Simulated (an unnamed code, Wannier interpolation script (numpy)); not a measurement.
# HfCo: cost and accuracy of the Hall conductivities

Cheaper and tighter settings are run for HfCo. Which results move, and what do they cost?

Program: the unnamed code. Level of theory: PBE, plane waves, spinors with spin–orbit coupling; Wannier interpolation. Results are calculated unless marked as measured.

## 1. Starting point

Symmetry: Pm-3m, No. 221, cubic system. Conventional cell: a = 3.164 Å, b = 3.164 Å, c = 3.164 Å, α = 90.00°, β = 90.00°, γ = 90.00°. Hf has 8 Co at 2.74 Å nearest. Co has 8 Hf at 2.74 Å nearest. Farther neighbours are not listed.

The cell is taken from the Crystallography Open Database. 

## 2. SCF on spinors, the unnamed code

Anomalous and spin Hall currents need spin–orbit coupling here, so the states are spinors from the start. The run fixes the density and the energy scale for the windows of the Wannier step. With the coupling on, the direction of the moments lowers the symmetry and decides which components may be finite. A path through the zone is solved too, as a test for the model.

Starting order: parallel moments, majority spin along (0.00, 0.00, 1.00).

File input.yaml:

```yaml
crystal:
  lattice:
    - [3.164, 0.0, 0.0]
    - [0.0, 3.164, 0.0]
    - [0.0, 0.0, 3.164]
  atoms:
    - { symbol: Hf, position: [0.5, 0.5, 0.5] }
    - { symbol: Co, position: [0.0, 0.0, 0.0], spin: 2.0, spin_axis: [0.0, 0.0, 1.0] }
kpoints:
  mp_grid: { grid: [5, 5, 5] }
  band_path:
    path:
      - [0.0, 0.0, 0.0]
      - [0.0, 0.5, 0.0]
      - [0.5, 0.5, 0.0]
      - [0.0, 0.0, 0.0]
      - [0.5, 0.5, 0.5]
      - [0.0, 0.5, 0.0]
    npoints: 15
scf:
  occupations: { method: fermi_dirac, width: 0.05 }
  n_extra_bands: 25
  max_iter: 120
hamiltonian:
  xc: pbe
  pseudopotentials: { kind: nc_fr }
magnetization:
  noncollinear: true
  spin_orbit: true
basis:
  ecutwfc: 910.0
output:
  write_bands: true
  eigenvalues: true
checkpoint:
  write: ck
```

Command:

```bash
$ dft run input.yaml --threads 2 --pin off --max-ram 5120MiB --backend cpu --events-out ev --progress --plain --runs-dir out
```

Numbers of over 12 decimals in the logs are rounded to 6 here.

What it wrote:

```text
Warning: basis.ecutwfc = 910 eV is below the records' recommended 1306.14654 eV, and the density's cutoff is lower with it unless basis.ecutrho_ratio is high enough to keep the records' density cutoff: compare with a run at a higher cutoff
scf.n_extra_bands = 25 over 29 filled bands (N_el = 29.0): the run solves 54 bands
Engine: dft, aarch64-unknown-linux-gnu
Pseudopotentials: kind: nc_fr
[...]
k-point 0: bands = [... 25 lower, 15.8129, 15.8630, 15.9033, 17.7598, 17.7601, 18.4876, 18.4880, 22.1855, ... 21 higher]
  k-point 1: bands = [... 25 lower, 15.7490, 15.8545, 15.9636, 17.4194, 17.7534, 17.9932, 18.5278, 20.2215, ... 21 higher]
  k-point 2: bands = [... 25 lower, 15.7068, 15.8596, 16.1572, 16.5001, 16.6840, 16.7725, 17.6695, 18.6489, ... 21 higher]
  k-point 17: bands = [... 25 lower, 14.9883, 15.2531, 15.3214, 15.9576, 15.9654, 17.2800, 17.2837, 21.6641, ... 21 higher]
[key lines of the parts left out:]
SCF converged after 15 iterations
Magnetization: |M| = 0.9129 μB,  M = (+0.0000, -0.0000, +0.9129) μB
Free energy (F): -5702.097828 eV
Fermi energy:    16.918386 eV
```

Run time: 33 s. Hardware: 2 threads of Arm Neoverse V2, shared host; peak memory 0.59 GiB; 66 s of CPU time.

Numbers from this step:

```
Fermi energy  : 16.92 eV
magnetization : 0.9129 μB
```

The run ends ferromagnetic, in the typed pattern.

The cutoff lies under the one recommended for these potentials, to save time; total energies need not be converged at it.

## 3. The Wannier set

Hall sums need up to millions of k-points, far too many to solve directly. Wannier functions carry the Hamiltonian from a coarse mesh to any point. States in the frozen window are kept exactly on the mesh, and the wide outer window gives the s and p orbitals states to project on.

Trial orbitals: Hf 6s, Hf 6p, Hf 5d, Co 4s, Co 4p and Co 3d (36 spinor functions). The windows are counted from the Fermi energy of the run before: outer to 39.5 eV above it, frozen to 2.0 eV.

input.yaml, the sections that differ from step 2:

```yaml
kpoints:
  mp_grid: { grid: [5, 5, 5] }
checkpoint:
  read: ck
  post_process_only: true
output:
  wannier:
    kmesh: [4, 4, 4]
    projections:
      - { species: Hf, l: s, shell: 6 }
      - { species: Hf, l: p, shell: 6 }
      - { species: Hf, l: d, shell: 5 }
      - { species: Co, l: s, shell: 4 }
      - { species: Co, l: p, shell: 4 }
      - { species: Co, l: d, shell: 3 }
    seedname: w
    disentanglement:
      window: [8.71, 56.37]
      frozen_window: [8.71, 18.92]
      conv_tol: 1.0e-07
      mix: 0.5
    minimise: true
    conv_tol: 1.0e-05
    max_iter: 1500
    write_tb: true
    ahc: { kmesh: [16, 16, 16], sigma_tolerance_s_per_cm: 25.0 }
# crystal, scf, hamiltonian, magnetization, basis: as in step 2
```

What it wrote:

```text
[...]
Hf: the file doesn't list 6p, so it is added from the neutral free atom
Co: the file doesn't list 4p, so it is added from the neutral free atom
[...]
Crystal: 2 atoms, lattice volume = 31.674 Å³
Basis set: ecut = 910 eV, 1935 PW (Γ)
Bands: 54, of which v1, the nominal top of the filled ones, is band 29 counted from 1 (28 counted from 0)
Symmetry: 8 space group operations + 8 with time reversal
[...]
k-point 2: bands = [... 25 lower, 15.7068, 15.8596, 16.1572, 16.5001, 16.6840, 16.7725, 17.6695, 18.6489, ... 21 higher]
  k-point 17: bands = [... 25 lower, 14.9883, 15.2531, 15.3214, 15.9576, 15.9654, 17.2800, 17.2837, 21.6641, ... 21 higher]
Wannier search: line search 1 of at most 1500: gauge-dependent spread (as the search counts it) 17.7386951 Å², largest recent change 8.5e0 Å² and fall left 8.9e-2 Å² against conv_tol 1.0e-5 Å², 0 stops escaped
[key lines of the parts left out:]
Magnetization: |M| = 0.9129 μB,  M = (+0.0000, +0.0000, +0.9129) μB
Free energy (F): -5702.097828 eV
Fermi energy:    16.918386 eV
```

The job ended after 2.2 min (2 threads; peak memory 0.91 GiB; 4.4 min of CPU time).

Read from the output:

* gauge-invariant spread: 28.77 Å²
* total spread: 34.75 Å²
* line searches of the spread: 35
* subspace iterations: 121
* mean miss of frozen states between mesh points: 0.006923 eV

The run warns that some states missed the solver's threshold; the test on the path below shows whether that reached the model.

## 4. Berry-phase sums

Now the model is summed over the zone. Several meshes show the convergence; the finer ones use the symmetry of the state to skip equivalent points.

A script picks the subspace from the projections, lowers the spread by a short descent, and takes spin and orbital operators from the orthonormalised projections. Pairs of states closer than 0.02 eV are damped in the spin and orbital sums (the key broadening serves the optics alone). Meshes are rounded to multiples of the Wannier mesh, and the results are averaged over the point group, which imposes its zeros and equalities. The tops of the windows are set anew from the energies on the Wannier mesh. Vectors are given as (σ_yz, σ_zx, σ_xy). The axis is that of the majority spin, which the programs print as a positive magnetization (up less down electrons); the magnetic moment of electrons points against their spin, so papers that count along it give the other sign.

File berry.in:

```
seed = w
model = projections
fermi_energy = 16.91839
temperature = 200
threads = 2
electrons = 13
moments = -0.000 -0.000 -0.053  -0.000 0.000 0.988
meshes = 16 16 16  36 36 36  56 56 56
reduce_mesh = true
outer_window = 8.71 55.50
frozen_window = 8.71 18.92
subspace_iterations = 15
spread_steps = 150
start = atomic
broadening = 0.1
plane = -0.5 -0.5 -0.0  1 0 0  0 1 0
plane_points = 61
node_window = 0.2
node_mesh = 14
tight_binding_limit = true
bands_file = bands.tsv
path = 0 0 0  0 0.5 0  0.5 0.5 0  0 0 0  0.5 0.5 0.5  0 0.5 0
check_window = 1.5
```

Command:

```bash
$ python berry.py berry.in
```

What it wrote:

```text
Wannier interpolation of Berry-phase quantities

 bands 86, functions 36, k-points 64 (4 4 4), neighbours 6
 states in the outer window: 60 to 68; frozen: 16 to 20
 subspace: Omega_I = 29.4491 A^2 after 15 iterations; least singular value of the projections 4.43e-02; spread descent 40 steps; share on the trial orbitals 0.9882
 total spread 47.2972 A^2
   n      centre (A)                     spread (A^2)
   1    1.5820    1.5820    1.5820     1.6690
   2    1.5820    1.5820    1.5820     1.6730
   3    1.5820    1.5820    1.5820     2.2553
   4    1.5820    1.5820    1.5820     2.2534
   5    1.5820    1.5820    1.5820     2.2550
   6    1.5820    1.5820    1.5820     2.2543
[...]
sums are averaged over 16 operations of the point group (8 with time reversal)
 Fermi level of the model for 13 electrons at 200 K: 17.1073 eV (+189 meV from the typed one)

 bands on the path within 1.5 eV of the Fermi level: miss against the run's own, r.m.s. 17.5 meV, largest 111 meV (975 levels)
 model ready after 8 s

 anomalous Hall conductivity at the Fermi level (S/cm)
   mesh            T = 0: yz          zx          xy    |  T: yz          zx          xy       seconds   points summed
   16   16   16          0.0         0.0       147.1  |         0.0         0.0       204.6       5.0      4096
   36   36   36          0.0         0.0       -41.1  |         0.0         0.0       160.3       5.8      4800
   56   56   56          0.0         0.0        85.3  |         0.0         0.0       150.1      21.7     18432
 mesh 16 16 16: spin Hall z:xy x:yz y:zx     463.9     360.7     187.3; orbital    3018.3    3246.2    3411.9; Nernst   0.000   0.000  -1.734
 mesh 36 36 36: spin Hall z:xy x:yz y:zx     396.6     298.7     284.3; orbital    3154.2    3435.6    3225.0; Nernst   0.000   0.000  -2.666
 mesh 56 56 56: spin Hall z:xy x:yz y:zx     356.1     349.0     262.6; orbital    3149.4    3378.8    3263.2; Nernst   0.000   0.000  -2.907
 without the off-diagonal position elements, mesh 36 36 36, at T:         0.0         0.0       169.2
 largest part removed by the averaging on the shifted mesh 16 16 16 (noise of model and mesh): ahc 16, shc 75, ohc 373

 at the Fermi level, T = 200 K: states below 13.002, density of states 1.285 /eV a cell
 anomalous Nernst conductivity yz zx xy (A/(m K)):     0.000     0.000    -2.907
 plasma energies xx yy zz (eV):    4.708    4.708    4.737
 spin moment of the model (muB):    0.000    0.000    0.925
 orbital moment about the atoms (muB):   0.0000   0.0000   0.0805
 spin Hall conductivity ((hbar/e) S/cm); rows current, columns field
   x         0.0        0.0        0.0
             0.0        0.0      349.0
             0.0     -262.6        0.0
   y         0.0        0.0     -349.0
             0.0        0.0        0.0
           262.6        0.0        0.0
   z         0.0      356.1        0.0
          -356.1        0.0        0.0
             0.0        0.0        0.0
 orbital (atom-centred) Hall conductivity ((hbar/e) S/cm); rows current, columns field
   x         0.0        0.0        0.0
             0.0        0.0     3378.8
             0.0    -3263.2        0.0
   y         0.0        0.0    -3378.8
             0.0        0.0        0.0
          3263.2        0.0        0.0
   z         0.0     3149.4        0.0
         -3149.4        0.0        0.0
             0.0        0.0        0.0
[...]
curvature map on 61 x 61 points: largest |Omega| x y z (A^2)        0.0        0.0      432.7

 touching points of neighbouring bands within 0.2 eV: 40 found (6 s; the search isn't exhaustive)
    k (fractional)              lower band  E-EF (eV)  Chern number
  -0.4877  -0.4877  -0.5000       15       0.009 line or unresolved
   0.4877   0.4877   0.5000       15       0.009 line or unresolved
   0.3107   0.3107   0.2961       13      -0.051 line or unresolved
  -0.0106   0.1532  -0.5000       14       0.101 line or unresolved
   0.1532  -0.0107  -0.5000       14       0.101 line or unresolved
  -0.5000   0.0000   0.1532       14       0.099 line or unresolved
   0.0000   0.5000   0.1532       14       0.099 line or unresolved
   0.3107   0.3107  -0.2961       13      -0.051 line or unresolved
  -0.3107   0.3107   0.2961       13      -0.050 line or unresolved
   0.3107  -0.3107   0.2961       13      -0.050 line or unresolved
   0.0915  -0.1330   0.5000       14       0.191 line or unresolved
  -0.1324   0.0923  -0.5000       14       0.192 line or unresolved
  -0.1529  -0.0181  -0.5000       14       0.105 line or unresolved
  -0.0181  -0.1529  -0.5000       14       0.105 line or unresolved
   0.5000  -0.3934  -0.1529       14       0.095 line or unresolved
   0.0000  -0.5000  -0.1532       14       0.099 line or unresolved
  -0.5000   0.0000  -0.1532       14       0.099 line or unresolved
   0.4762  -0.3974   0.0000       12      -0.163 line or unresolved
  -0.4281   0.4930   0.0000       12       0.052 line or unresolved
   0.4930  -0.4281   0.0000       12       0.052 line or unresolved
   0.3041  -0.1957   0.5000       14       0.124 line or unresolved
  -0.1957   0.3041   0.5000       14       0.124 line or unresolved
   0.4877  -0.4877  -0.5000       15       0.009 line or unresolved
  -0.4877   0.4877   0.5000       15       0.009 line or unresolved
  -0.5000  -0.1591   0.3809       14       0.097       -1
  -0.1591   0.5000   0.3809       14       0.097       -1
   0.3934   0.5000  -0.1529       14       0.095 line or unresolved
  -0.5000   0.3934  -0.1529       14       0.095 line or unresolved
  -0.2698  -0.2161   0.5000       14       0.135 line or unresolved
  -0.2161  -0.2698  -0.5000       14       0.135 line or unresolved
  -0.0510  -0.4999   0.5000       12       0.100 line or unresolved
  -0.4999  -0.0510   0.5000       12       0.100 line or unresolved
  -0.1591   0.5000  -0.3809       14       0.097       +1
  -0.5000  -0.1591  -0.3809       14       0.097       +1
   0.4979  -0.1542   0.5000       14      -0.019 line or unresolved
  -0.1542   0.4979   0.5000       14      -0.019 line or unresolved
   0.1530  -0.4976   0.5000       14      -0.008 line or unresolved
  -0.4976   0.1530   0.5000       14      -0.008 line or unresolved
   0.4998   0.0511   0.5000       12       0.100 line or unresolved
   0.0511   0.4998   0.5000       12       0.100 line or unresolved

 done after 55 s
```

Wall time 55 s (2 threads); peak memory 0.33 GiB; 93 s of CPU time.

Counting electrons on the dense mesh moves the Fermi energy by +189 meV from the typed one; the mesh and smearing of the self-consistent run and the miss of the model all enter. All sums of the script use the moved value.

The model follows the run's bands within 1.5 eV of the Fermi energy to 17 meV r.m.s. and 111 meV at worst, inside the 50 and 400 meV that were set as limits.

On the meshes from coarse to fine the Hall conductivity along the spin axis at 200 K reads 205, 160 and 150 S/cm. The last step changes it by about 7 %.

On the meshes from coarse to fine the spin Hall component z:xy at 200 K reads 464, 397 and 356 (hbar/e) S/cm. The last step changes it by about 11 %, so the sum is not converged.

T = 200 K, mesh [56, 56, 56]. Anomalous Hall conductivity, xy against shift of the Fermi energy, zero at the neutral filling:

| shift of the Fermi energy (eV) | anomalous Hall conductivity, xy (S/cm) |
| --- | --- |
| -1.50 | -340 |
| -1.40 | -879 |
| -1.30 | -1267 |
| -1.20 | -950 |
| -1.10 | -564 |
| -1.00 | -406 |
| -0.90 | -456 |
| -0.80 | -446 |
| -0.65 | -304 |
| -0.55 | -276 |
| -0.45 | -342 |
| -0.35 | -293 |
| -0.25 | -271 |
| -0.15 | -206 |
| -0.05 | 102 |
| 0.00 | 150 |
| 0.05 | 690 |
| 0.15 | 27.1 |
| 0.25 | 2.6 |
| 0.35 | 158 |
| 0.45 | 523 |
| 0.55 | 352 |
| 0.65 | 452 |
| 0.80 | 493 |
| 0.90 | 614 |
| 1.00 | 488 |
| 1.10 | 181 |
| 1.20 | -146 |
| 1.30 | -1060 |
| 1.40 | -396 |
| 1.50 | -252 |

T = 200 K, mesh [56, 56, 56]. Spin Hall conductivity, z:xy against shift of the Fermi energy, zero at the neutral filling:

| shift of the Fermi energy (eV) | spin Hall conductivity, z:xy ((hbar/e) S/cm) |
| --- | --- |
| -1.50 | 326 |
| -1.35 | 587 |
| -1.20 | 450 |
| -1.05 | 277 |
| -0.95 | 225 |
| -0.80 | 224 |
| -0.65 | 222 |
| -0.50 | 214 |
| -0.35 | 225 |
| -0.20 | 252 |
| -0.05 | 340 |
| 0.00 | 356 |
| 0.05 | 458 |
| 0.20 | 344 |
| 0.35 | 345 |
| 0.50 | 351 |
| 0.65 | 138 |
| 0.80 | -274 |
| 0.95 | -540 |
| 1.05 | -652 |
| 1.20 | -681 |
| 1.35 | -510 |
| 1.50 | -553 |

## 5. Self-consistent run, the unnamed code

The chain is run anew with the cutoff, the self-consistent mesh and the top of the frozen window raised together, so their effects aren't told apart.

Starting order: parallel moments, majority spin along (0.00, 0.00, 1.00).

input.yaml, the sections that differ from step 3:

```yaml
kpoints:
  mp_grid: { grid: [7, 7, 7] }
  band_path:
    path:
      - [0.0, 0.0, 0.0]
      - [0.0, 0.5, 0.0]
      - [0.5, 0.5, 0.0]
      - [0.0, 0.0, 0.0]
      - [0.5, 0.5, 0.5]
      - [0.0, 0.5, 0.0]
    npoints: 15
basis:
  ecutwfc: 1040.0
output:
  write_bands: true
  eigenvalues: true
checkpoint:
  write: ck
# crystal, scf, hamiltonian, magnetization: as in step 3
```

Command:

```bash
$ dft run input.yaml --threads 2 --pin off --max-ram 5120MiB --backend cpu --events-out ev --progress --plain --runs-dir out
```

What it wrote:

```text
[...]
Crystal: 2 atoms, lattice volume = 31.674 Å³
Basis set: ecut = 1040 eV, 2469 PW (Γ)
Bands: 54, of which v1, the nominal top of the filled ones, is band 29 counted from 1 (28 counted from 0)
Symmetry: 8 space group operations + 8 with time reversal
[...]
k-points: 40 of 343 (time reversal used)
[...]
k-point 0: bands = [... 25 lower, 15.7974, 15.8476, 15.8886, 17.8022, 17.8022, 18.4432, 18.4433, 22.1844, ... 21 higher]
  k-point 1: bands = [... 25 lower, 15.7739, 15.8728, 15.9073, 17.6224, 17.8486, 18.1971, 18.5017, 20.8810, ... 21 higher]
  k-point 2: bands = [... 25 lower, 15.7366, 15.8585, 16.0492, 17.1322, 17.4467, 17.5036, 18.2184, 19.3915, ... 21 higher]
  k-point 39: bands = [... 25 lower, 15.1067, 15.2281, 15.2922, 15.8138, 15.8208, 17.1072, 17.1099, 22.2707, ... 21 higher]
[key lines of the parts left out:]
SCF converged after 17 iterations
Magnetization: |M| = 0.7862 μB,  M = (+0.0000, -0.0000, +0.7862) μB
Free energy (F): -5702.896373 eV
Fermi energy:    17.141914 eV
```

Wall time 66 s (2 threads); peak memory 0.69 GiB.

This step gave:

* Fermi energy: 17.14 eV
* magnetization: 0.7862 μB

The run ends ferromagnetic, in the typed pattern.

Against the run before, the free energy moves by -399 meV an atom.

## 6. Wannier functions

The Wannier step is made anew for this run.

Trial orbitals: Hf 6s, Hf 6p, Hf 5d, Co 4s, Co 4p and Co 3d (36 spinor functions). The windows are counted from the Fermi energy of the run before: outer to 39.5 eV above it, frozen to 3.0 eV.

input.yaml, the sections that differ from step 5:

```yaml
kpoints:
  mp_grid: { grid: [7, 7, 7] }
checkpoint:
  read: ck
  post_process_only: true
output:
  wannier:
    kmesh: [4, 4, 4]
    projections:
      - { species: Hf, l: s, shell: 6 }
      - { species: Hf, l: p, shell: 6 }
      - { species: Hf, l: d, shell: 5 }
      - { species: Co, l: s, shell: 4 }
      - { species: Co, l: p, shell: 4 }
      - { species: Co, l: d, shell: 3 }
    seedname: w
    disentanglement:
      window: [8.71, 56.59]
      frozen_window: [8.71, 20.14]
      conv_tol: 1.0e-07
      mix: 0.5
    minimise: true
    conv_tol: 1.0e-05
    max_iter: 1500
    write_tb: true
    ahc: { kmesh: [16, 16, 16], sigma_tolerance_s_per_cm: 50.0 }
# crystal, scf, hamiltonian, magnetization, basis: as in step 5
```

What it wrote:

```text
[...]
Hf: the file doesn't list 6p, so it is added from the neutral free atom
Co: the file doesn't list 4p, so it is added from the neutral free atom
[...]
Crystal: 2 atoms, lattice volume = 31.674 Å³
Basis set: ecut = 1040 eV, 2469 PW (Γ)
Bands: 54, of which v1, the nominal top of the filled ones, is band 29 counted from 1 (28 counted from 0)
Symmetry: 8 space group operations + 8 with time reversal
[...]
k-point 0: bands = [... 25 lower, 15.7974, 15.8476, 15.8886, 17.8022, 17.8022, 18.4432, 18.4433, 22.1844, ... 21 higher]
  k-point 1: bands = [... 25 lower, 15.7739, 15.8728, 15.9073, 17.6224, 17.8486, 18.1971, 18.5017, 20.8810, ... 21 higher]
  k-point 2: bands = [... 25 lower, 15.7366, 15.8585, 16.0492, 17.1322, 17.4467, 17.5036, 18.2184, 19.3915, ... 21 higher]
  k-point 39: bands = [... 25 lower, 15.1067, 15.2281, 15.2922, 15.8138, 15.8208, 17.1072, 17.1099, 22.2707, ... 21 higher]
[...]
[key lines of the parts left out:]
Magnetization: |M| = 0.7862 μB,  M = (-0.0000, -0.0000, +0.7862) μB
Free energy (F): -5702.896373 eV
Fermi energy:    17.141914 eV
```

Wall time 3.3 min (2 threads); peak memory 1 GiB.

Read from the output:

- gauge-invariant spread: 29.01 Å²
- total spread: 35.36 Å²
- line searches of the spread: 34
- subspace iterations: 95
- mean miss of frozen states between mesh points: 0.009067 eV

The run warns that some states missed the solver's threshold; the test on the path below shows whether that reached the model.

(Continued in part 2 of 3.)

[Logs and program files are shortened in this print: banners, set-up blocks, solver, clock and traceback lines can be left out without a mark of their own.]

[Logs are printed without paths, hosts, clocks, repeated set-up lines and the standing remarks that a program may print on its own settings, such as how far it seeks lower states.]

[Hosts, paths, dates, database ids (printed as entryN), source tags and the programs' standing remarks are cut or masked in the printed files.]

[Where a cell is said to come from a database of computed structures, the database is the Materials Project.]

[Lattice constants of own cells that a recipe calls measured were typed without a cited source.]
